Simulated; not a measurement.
## TePd (P6_3/mmc): from the cell to its phonons

How does TePd (P6_3/mmc) vibrate, and is this structure a minimum?

Calculated with an electronic-structure code; DFT PBEsol, scalar-relativistic, plane waves, PAW; PAW set soft_1.

### 1. Starting point

Symmetry: P6_3/mmc, No. 194, hexagonal system. Conventional cell: a = 4.152 Å, b = 4.152 Å, c = 5.672 Å, α = 90.00°, β = 90.00°, γ = 120.00°. Nearest to Te lie 6 Pd at 2.79 Å. Pd has 6 Te at 2.79 Å and 2 Pd at 2.84 Å nearest. Farther neighbours and most contacts between anions are not listed.

### 2. Bringing the structure to rest

Harmonic phonons are second derivatives at a point where the forces vanish, and they are wanted at zero stress, so atoms and cell are relaxed first.

Contents of input.yaml:

```yaml
crystal:
  lattice:
    - [4.1521, 0.0, 0.0]
    - [-2.07605, 3.5958240791, 0.0]
    - [0.0, 0.0, 5.6719]
  atoms:
    - { symbol: Te, position: [0.3333333333, 0.6666666667, 0.25] }
    - { symbol: Te, position: [0.6666666667, 0.3333333333, 0.75] }
    - { symbol: Pd, position: [0.0, 0.0, 0.0] }
    - { symbol: Pd, position: [0.0, 0.0, 0.5] }
kpoints:
  mp_grid: { grid: [15, 15, 10] }
hamiltonian:
  xc: pbesol
  pseudopotentials: { kind: paw, paw: { folder: soft_1 }, xc_functional: pbe }
scf:
  occupations: { method: gaussian, width: 0.1 }
output:
  forces: true
  stress: true
  eigenvalues: true
relax:
  adjacent_minimum: "off"
  f_tol: 0.005
  max_steps: 80
  cell: { stress_tol: 0.05 }
```

Run with:

```
dft run input.yaml --threads 8 --pin off --max-ram 15360MiB --backend cpu --events-out ev --progress --plain --runs-dir out
```

Numbers of over 12 decimals in the logs are rounded to 6 here.

Output:

```text
Engine: dft, aarch64-unknown-linux-gnu
Pseudopotentials: kind: paw
Pseudopotential: Te, paw, valence charge 16, recommended cutoff 420 eV (normal), soft_1/Te.paw
Pseudopotential: Pd, paw, valence charge 18, recommended cutoff 420 eV (normal), soft_1/Pd.paw
Functional definition: PBEsol
  exchange = pbesol_x
  correlation = pbesol_c
Crystal: 4 atoms, lattice volume = 84.683 Å³
Basis set: ecut = 420 eV, 1645 PW (Γ), exchange–correlation on 60×60×80 points (8 copies of the dense FFT grid, shifted against one another)
Bands: 41, of which v1, the nominal top of the filled ones, is band 34 counted from 1 (33 counted from 0)
Symmetry: 24 space group operations
Space group: P63/mmc (ITA 194), of the structure as read, at distance tolerance 4.4e-5 Å
k-points: 162 of 2250
Non-local potential: Te, projectors of the file, l = 0: 2, l = 1: 2, l = 2: 2, l = 3: 1
Non-local potential: Pd, projectors of the file, l = 0: 2, l = 1: 2, l = 2: 2, l = 3: 1
PAW form: soft (Blöchl's): semilocal exchange-correlation on the pseudo side does not see the compensation charge
PAW frozen core: Te, regenerated for the run's functional, and the local potential with it (the file was generated under x = pbe(κ = 0.804, μ = 0.219515), c = pbe(β = 0.066725))
PAW frozen core: Pd, regenerated for the run's functional, and the local potential with it (the file was generated under x = pbe(κ = 0.804, μ = 0.219515), c = pbe(β = 0.066725))
PAW one-centre angular grid: Te, 590 points (default); XC on 64 Gauss nodes
PAW one-centre angular grid: Pd, 590 points (default); XC on 64 Gauss nodes
Initial density: superposition of atomic densities (chi_scale 0.1, normalization cell, long waves kept (reshape's long-wave potential 0.00 eV rms))
Initial wavefunctions: pseudopotential atomic-orbital guess
Functional: x = pbesol(κ = 0.804, μ = 0.123457), c = pbesol(β = 0.046)
SCF iter   1: F=—  HF=-27622.815437 eV  |F-HF|=—  |Δ(HF+E_count)|=         —  Δρ=1.46e-1  dr2=2.66e1  ethr=3.10e-3  ⟨swp⟩=8.5  Hψ=29672  notcnv=0  defer=11
preconditioner: auto → Kerker (q_TF=auto, 2.630 Å⁻¹)  [metal: Δε(μ)=0.004 eV  Ē_g=8.092 eV  σ=0.100 eV  W_gap=0.02  n_scr=22 (ndim 8)  ℏωp=22.8 eV  f_vac=0.009  D(μ)=3.09/eV (n_scr^D=22)]
SCF iter   2: F=—  HF=-27619.082106 eV  |F-HF|=—  |Δ(HF+E_count)|=    3.73e0  Δρ=6.04e-2  dr2=5.18e0  ethr=3.10e-3  ⟨swp⟩=3.0  Hψ=14739  notcnv=0  defer=286
SCF iter   3: F=—  HF=-27618.165033 eV  |F-HF|=—  |Δ(HF+E_count)|=   9.17e-1  Δρ=1.23e-2  dr2=2.04e-1  ethr=3.10e-3  ⟨swp⟩=2.1  Hψ=10150  notcnv=0  defer=298
SCF iter   4: F=—  HF=-27618.126384 eV  |F-HF|=—  |Δ(HF+E_count)|=   3.86e-2  Δρ=2.35e-3  dr2=6.73e-3  ethr=3.00e-4  ⟨swp⟩=2.1  Hψ=8960  notcnv=0  defer=304
SCF iter   5: F=—  HF=-27618.125709 eV  |F-HF|=—  |Δ(HF+E_count)|=   6.75e-4  Δρ=6.13e-4  dr2=5.31e-4  ethr=9.90e-6  ⟨swp⟩=2.0  Hψ=7857  notcnv=0  defer=304
[...]
SCF iter   2: F=—  HF=-27618.129125 eV  |F-HF|=—  |Δ(HF+E_count)|=   2.56e-5  Δρ=3.10e-6  dr2=5.76e-9  ethr=4.93e-11  ⟨swp⟩=3.0  Hψ=13327  notcnv=0
SCF iter   3: F=—  HF=-27618.129125 eV  |F-HF|=—  |Δ(HF+E_count)|=   2.31e-9  Δρ=5.98e-7  dr2=1.66e-10  ethr=8.47e-12  ⟨swp⟩=2.1  Hψ=10870  notcnv=0
SCF iter   4: F=-27618.129125 eV  HF=-27618.129125 eV  |F-HF|=2.18e-11  |Δ(HF+E_count)|=  3.64e-11  Δρ=1.54e-7  dr2=1.73e-11  ethr=1.00e-12  ⟨swp⟩=7.5  Hψ=28121  notcnv=0
SCF 5 converged in 4 iterations: F = -27618.129125 eV  dr2 = 1.73e-11
relax step   5: F+E_penalty+E_count = -27618.12912504 eV  Δ(F+E_penalty+E_count) = +1.739e-4 eV  max|allowed force component| = 3.007e-17 eV/Å  Δτ_max = 0.0000 Å  P = +0.022 GPa  Ω = 84.057 Å³  stress off target by 2.22e-2 GPa  SCF on the basis re-selected at this cell (its energy is not comparable with the rows above)  (4 SCF iters)
basis re-selected at this cell: Δ(F+E_penalty+E_count) = +1.739e-4 eV, ΔP = +0.002 GPa vs the last step (what re-selecting the basis moved, of the pressure what is left beyond the Pulay correction that the steps carried, after the strain that the cell walked since its last selection, with what the two solves' SCF thresholds leave and, on support functions, any second-order correction that the steps lacked; it is no m [...]
SCF converged after 4 iterations
Free energy (F): -27618.129125 eV
Harris-Foulkes:  -27618.129125 eV  (|F-HF|=2.18e-11)
Internal energy: -27618.116926 eV  (E = F + TS)
E sigma→0 (E₀):  -27618.123025 eV
Entropy (-TS):   -0.012199 eV (-3.050 meV/atom)
Fermi energy:    14.891848 eV
--- Per-component energies (eV) ---
  E_band       = -823.159779
  E_kinetic    = 1246.693168
  E_local      = -7411.966403  (includes V_loc(G=0)·N_el)
  E_nonlocal   = 881.808274
  E_hartree    = 3330.546543
  E_xc         = -520.890122
  E_vxc        = -556.565617  (∫ρ·V_xc dr)
  E_paw        = -16677.095851  (= ΣΔE_a)
  E_vpaw       = -1644.222508  (= ΣTr[D̂ρ^β])
  E_aug_tail   = 0.000608  (compensation charges beyond the density's cutoff)
  E_ewald      = -8468.567815
  E_core_change = 1.354673  (= ΣΔE_core)
  E_smearing   = -0.012199  (= −TS)
  E_closure    = -0.000000  (closes the sum)
  Σ components = -27618.129125   (vs F -27618.129125, Δ=0.00e0)
--- Forces (eV/Å), atoms counted from 1 ---
  atom   1  Te    -0.00000000    -0.00000000     0.00000000
  atom   2  Te     0.00000000     0.00000000     0.00000000
  atom   3  Pd     0.00000000     0.00000000     0.00000000
  atom   4  Pd     0.00000000     0.00000000     0.00000000
  max |Σ_I F_I| component: 9.25e-18 eV/Å
--- Stress (GPa, compression-positive) ---
        0.022198      -0.000000       0.000000
        0.000000       0.022198      -0.000000
        0.000000      -0.000000       0.020349
  P = ⅓ Tr σ = 0.0216 GPa (0.216 kbar)
--- Band table (eV; the first three rows and the last of 162) ---
  k-point 0: bands = [... 30 lower, 13.7690, 13.7690, 14.6983, 15.4242, 16.6767, 16.6767, 17.1255, 18.2119, ... 3 higher]
  k-point 1: bands = [... 30 lower, 13.9652, 13.9652, 14.5352, 15.1426, 16.6437, 16.6437, 17.2831, 18.4565, ... 3 higher]
  k-point 2: bands = [... 30 lower, 14.1400, 14.3847, 14.3847, 14.5119, 16.5420, 16.5420, 17.6784, 18.9666, ... 3 higher]
  k-point 161: bands = [... 30 lower, 12.5533, 12.5533, 12.9137, 12.9137, 17.0396, 17.0396, 20.2528, 20.2528, ... 3 higher]
--- Relaxed structure (4 steps of the walk, 3 accepted, 1 SCFs on fresh bases) ---
  F+E_penalty+E_count = -27618.12912504 eV   max|allowed force component| = 3.007e-17 eV/Å   (the final SCF, on the basis selected at the relaxed cell)
  cell:  # Å, volume = 84.0568 Å³
    - [4.157063, 0.0, 0]
    - [-2.078532, 3.600122, 0]
    - [0.0, 0, 5.616541]
  atoms:
    - { symbol: Te, position: [0.333333, 0.666667, 0.25] }
    - { symbol: Te, position: [0.666667, 0.333333, 0.75] }
    - { symbol: Pd, position: [0, 0, 0] }
    - { symbol: Pd, position: [0, 0, 0.5] }
```

Elapsed: 21 s, on 8 threads of Arm Neoverse V1, shared host; peak memory 0.77 GiB; 2.6 min of CPU time.

Relaxation path:

```csv
step,energy less that of the first step (eV),largest force component (eV/Å),pressure (GPa),volume (Å³)
1,0.0000,0.0000,-0.80,84.68
2,0.0002,0.0000,1.35,83.12
3,-0.0033,0.0000,-0.07,84.12
4,-0.0035,0.0000,0.02,84.06
5*,-0.0034,0.0000,0.02,84.06
```

Relaxation steps marked * repeat the geometry before them on a plane-wave basis chosen anew for their cell, so energy and pressure can jump there. Relaxation step 2 was tried and not accepted.

Forces are held to the 24 operations that the run works with; a distortion that breaks them can't arise in this run.

```csv
"conventional cell, symmetrised",before,after,change
a (Å),4.152,4.157,+0.1 %
b (Å),4.152,4.157,+0.1 %
c (Å),5.672,5.617,-1.0 %
volume (Å³/atom),21.17,21.01,-0.7 %
```

The relaxed structure:

```xyz
4
Lattice="4.1571 0.0000 0.0000 -2.0785 3.6001 0.0000 0.0000 0.0000 5.6165" Properties=species:S:1:pos:R:3 pbc="T T T"
Te    0.0000    2.4001    1.4041
Te    2.0785    1.2000    4.2124
Pd    0.0000    0.0000    0.0000
Pd    0.0000    0.0000    2.8083
```

Numbers from this step:

```yaml
pressure: 0.02158 GPa
volume_per_atom: 21.01 Å³
gap_on_the_k_mesh: 0 eV
```

In this step the volume went from 21.17 to 21.01 Å³/atom.

### 3. Relaxing to small forces for the phonons

Phonons need a cell at rest on their own settings, so the relaxation is repeated with tight tolerances on forces and stress on the k mesh and occupations of the first response run.

input.yaml, the sections that differ from step 2:

```yaml
crystal:
  lattice:
    - [4.1570630953, 0.0, 0.0]
    - [-2.0785315476, 3.6001222457, 0.0]
    - [0.0, 0.0, 5.6165412506]
  atoms:
    - { symbol: Te, position: [0.3333333333, 0.6666666667, 0.25] }
    - { symbol: Te, position: [0.6666666667, 0.3333333333, 0.75] }
    - { symbol: Pd, position: [0.0, 0.0, 0.0] }
    - { symbol: Pd, position: [0.0, 0.0, 0.5] }
kpoints:
  mp_grid: { grid: [16, 16, 10] }
scf:
  occupations: { method: methfessel_paxton, width: 0.2 }
relax:
  adjacent_minimum: "off"
  f_tol: 0.001
  max_steps: 60
  cell: { stress_tol: 0.01 }
# hamiltonian, output: as in step 2
```

Output:

```text
[...]
Crystal: 4 atoms, lattice volume = 84.057 Å³
Basis set: ecut = 420 eV, 1633 PW (Γ), exchange–correlation on 60×60×80 points (8 copies of the dense FFT grid, shifted against one another)
Bands: 41, of which v1, the nominal top of the filled ones, is band 34 counted from 1 (33 counted from 0)
Symmetry: 24 space group operations
[...]
k-points: 180 of 2560
[...]
--- Relaxed structure (3 steps of the walk, 2 accepted, 1 SCFs on fresh bases) ---
[...]
cell:  # Å, volume = 84.0657 Å³
    - [4.157057, -2.8867491062224063e-11, 0.0]
    - [-2.078529, 3.600117, 0.0]
    - [0.0, 0.0, 5.617155]
  atoms:
    - { symbol: Te, position: [0.333333, 0.666667, 0.25] }
    - { symbol: Te, position: [0.666667, 0.333333, 0.75] }
    - { symbol: Pd, position: [0, 0, 0] }
    - { symbol: Pd, position: [0, 0, 0.5] }
[key lines of the parts left out:]
SCF converged after 6 iterations
Free energy (F): -27618.124842 eV
Fermi energy:    14.889133 eV
P = ⅓ Tr σ = 0.0009 GPa (0.009 kbar)
```

Elapsed: 18 s, on 8 threads; peak memory 0.8 GiB.

Little changed from the start: no atom moved by 0.005 Å and no cell edge by 0.1 %.

Numbers from this step:

| Property | Result |
| --- | --- |
| pressure | 8.62e-4 GPa |
| volume per atom | 21.02 Å³ |

The forces vanish by symmetry and the pressure is 0.001 GPa, within the tolerances set. The cell now holds 21.02 Å³/atom.

### 4. Modes at Γ

The zone centre comes first: it holds the modes that light can see, as far as symmetry allows. No field response is asked, since the mesh shows no gap.

input.yaml, the sections that differ from step 3:

```yaml
crystal:
  lattice:
    - [4.1570571626, 0.0, 0.0]
    - [-2.0785285813, 3.6001171078, 0.0]
    - [0.0, 0.0, 5.6171549403]
  atoms:
    - { symbol: Te, position: [0.3333333333, 0.6666666667, 0.25] }
    - { symbol: Te, position: [0.6666666667, 0.3333333333, 0.75] }
    - { symbol: Pd, position: [0.0, 0.0, 0.0] }
    - { symbol: Pd, position: [0.0, 0.0, 0.5] }
output:
  eigenvalues: true
phonons:
  method: dfpt
# kpoints, hamiltonian, scf: as in step 3
# relax: removed
```

Output:

```text
[...]
Crystal: 4 atoms, lattice volume = 84.066 Å³
Basis set: ecut = 420 eV, 1633 PW (Γ), exchange–correlation on 60×60×80 points (8 copies of the dense FFT grid, shifted against one another)
Bands: 41, of which v1, the nominal top of the filled ones, is band 34 counted from 1 (33 counted from 0)
Symmetry: 24 space group operations
k-points: 690 of 2560 (irreducible under 2 space group operations, time reversal used)
[...]
SCF iter   1: F=—  HF=-27622.795141 eV  |F-HF|=—  |Δ(HF+E_count)|=         —  Δρ=1.47e-1  dr2=2.64e1  ethr=3.10e-3  ⟨swp⟩=8.3  Hψ=123953  notcnv=0
[...]
SCF iter  12: F=-27618.124842 eV  HF=-27618.124842 eV  |F-HF|=3.64e-12  |Δ(HF+E_count)|=  1.09e-11  S|Δr|=    0.00e0  Δρ=4.89e-8  dr2=1.33e-12  ethr=1.00e-12  ⟨swp⟩=13.5  Hψ=154462  notcnv=0
SCF 1 converged in 12 iterations: F = -27618.124842 eV  dr2 = 1.33e-12
[...]
DFPT response loops at Γ: preconditioner auto → Kerker (q_TF=auto, 2.634 Å⁻¹) (partly filled bands, converged f_vac=0.016); β = 1.00, the filter's whole step (`scf.mixing.beta` (0.50) is not read by the response loops under this deck's `scf.mixing.preconditioner`; to damp them name `kerker` or `kerker_dos`, under which they read `scf.mixing.beta`, and type it under 1.00, their step now; both keys bind the ground state too); Broyden in place of MSR1
SCF converged after 12 iterations
[...]
Free energy (F): -27618.124842 eV
[...]
Internal energy: -27618.122707 eV  (E = F + TS)
E sigma→0 (E₀):  -27618.124309 eV
Entropy (-TS):   -0.002136 eV (-0.534 meV/atom)
Fermi energy:    14.889133 eV
[...]
--- Band table (eV; the first three rows and the last of 690) ---
  k-point 0: bands = [... 30 lower, 13.7671, 13.7671, 14.6968, 15.4211, 16.6745, 16.6745, 17.1241, 18.2094, ... 3 higher]
  k-point 1: bands = [... 30 lower, 13.9634, 13.9634, 14.5338, 15.1395, 16.6416, 16.6416, 17.2816, 18.4540, ... 3 higher]
  k-point 2: bands = [... 30 lower, 14.1387, 14.3827, 14.3827, 14.5090, 16.5398, 16.5398, 17.6767, 18.9641, ... 3 higher]
  k-point 689: bands = [... 30 lower, 12.4632, 12.4632, 13.2362, 13.2362, 16.5002, 16.5002, 19.6898, 19.6898, ... 3 higher]
--- Phonons (Γ-DFPT): 4 representative perturbations + reference, on 690 of 2560 k-points (Σ response iterations 12) ---
  k mesh reduced under 2 symmetry operations, with k and −k counted as one. Each operation leaves every solved perturbation unchanged. A smaller set is not used because it would not reduce the number of displacements times k-points to solve
  ASR residual: 9.413e-5 → 0.000e0 eV/Å²; symmetrization residual: 6.332e-5 eV/Å²
  ASR residual per site (eV/Å²): 6.08e-5 6.08e-5 9.41e-5 9.41e-5
  Γ frequencies (cm⁻¹): 0.00 0.00 0.00 77.56 77.56 104.57 104.57 117.64 126.43 134.62 134.62 184.60
  non-analytic LO–TO correction: not included (Born effective charges unavailable; polar crystals: no LO–TO splitting at Γ)
```

Elapsed: 3 min, on 8 threads; peak memory 6.1 GiB.

This step gave:

| Property | Result |
| --- | --- |
| sum-rule residual before enforcement | 9.41e-5 eV/Å² |
| point group | 6/mmm |
| highest optical mode at the zone centre (no LO-TO term) | 184.6 cm⁻¹ |
| lowest optical zone-centre mode | 77.56 cm⁻¹ |

Patterns of degenerate modes are one choice out of their space. The modes at Γ (shares of kinetic energy by element, %):

```csv
mode,frequency (cm⁻¹),symmetry,Te %,Pd %
1,0.0,acoustic,55,45
2,0.0,acoustic,55,45
3,0.0,acoustic,55,45
4,77.6,E2u,0,100
5,77.6,E2u,0,100
6,104.6,E2g,100,0
7,104.6,E2g,100,0
8,117.6,A2u,45,55
9,126.4,B1g,100,0
10,134.6,E1u,45,55
11,134.6,E1u,45,55
12,184.6,B2u,0,100
```

Displacements in mode 4 (77.6 cm⁻¹), the largest set to 1:
```
Te1  0.00  0.00  0.00
Te2  0.00  0.00  0.00
Pd3 -0.02 -1.00  0.00
Pd4  0.02  1.00  0.00
```

Displacements in mode 7 (104.6 cm⁻¹), the largest set to 1:
```
Te1  0.00 -1.00  0.00
Te2  0.00  1.00  0.00
Pd3  0.00  0.00  0.00
Pd4  0.00  0.00  0.00
```

Before it was imposed, the acoustic sum rule was missed by 9.4e-5 eV/Å². Small misses are needed for a sound result but don't prove that mesh and cutoff are converged. The lowest optical mode is real, 77.6 cm⁻¹.

(Continued in part 2 of 2.)

[Logs are printed without paths, hosts, clocks, repeated set-up lines and the standing remarks that a program may print on its own settings, such as how far it seeks lower states.]

[Hosts, paths, dates, database ids (printed as entryN), source tags and the programs' standing remarks are cut or masked in the printed files.]
